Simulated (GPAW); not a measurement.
An input for GPAW 26.7.0 (MgS (I-4m2)):

```python
import json
import numpy as np
from gpaw.mpi import world
from gpaw.response.g0w0 import G0W0

gw = G0W0('full.gpw',
    filename='gw',
    kpts=[0],
    bands=(6, 10),
    ecut=np.float64(158.942),
    integrate_gamma='WS',
    ppa=True,
    ecut_extrapolation=True)
gw.calculate()
res = {mode: {k: v for k, v in r.items() if k != 'sigma_eskwn'}
       for mode, r in gw.all_results.items()}

if world.rank == 0:
    with open('result.json', 'w') as f:
        json.dump(res, f, default=lambda x: x.tolist())
```

```sh
mpirun -n 4 gpaw python run.py
```

The stored states that it reads are on a 4×4×4 mesh. The structure is tetragonal, space group I-4m2 (No. 119). Conventional cell: a = 4.007 Å, b = 4.007 Å, c = 5.723 Å, α = 90.00°, β = 90.00°, γ = 90.00°. Nearest to Mg lie 4 S at 2.46 Å. Nearest to S lie 4 Mg at 2.46 Å. Farther neighbours and most contacts between anions are not listed.

**Question.** Estimate wall time and host memory on 4 MPI ranks of Intel Xeon Platinum 8559C (Emerald Rapids), shared host.

It took 70 s; on shared hardware allow 35 s to 2.3 min. Peak host memory was 1.2 GiB.

The screening grows as filled bands × empty bands × pairs of k points, times the square of the screening basis for the matrix.

[Paths, hosts, dates, memory and timing lines, banners, echoed tables and standing remarks are left out of the program output.]

[Logs are printed without paths, hosts, clocks, repeated set-up lines and the standing remarks that a program may print on its own settings, such as how far it seeks lower states.]

[Runs of the session that timed out or met a known fault of the program may be left out.]

[Hosts, paths, dates, database ids (printed as entryN), source tags and the programs' standing remarks are cut or masked in the printed files.]
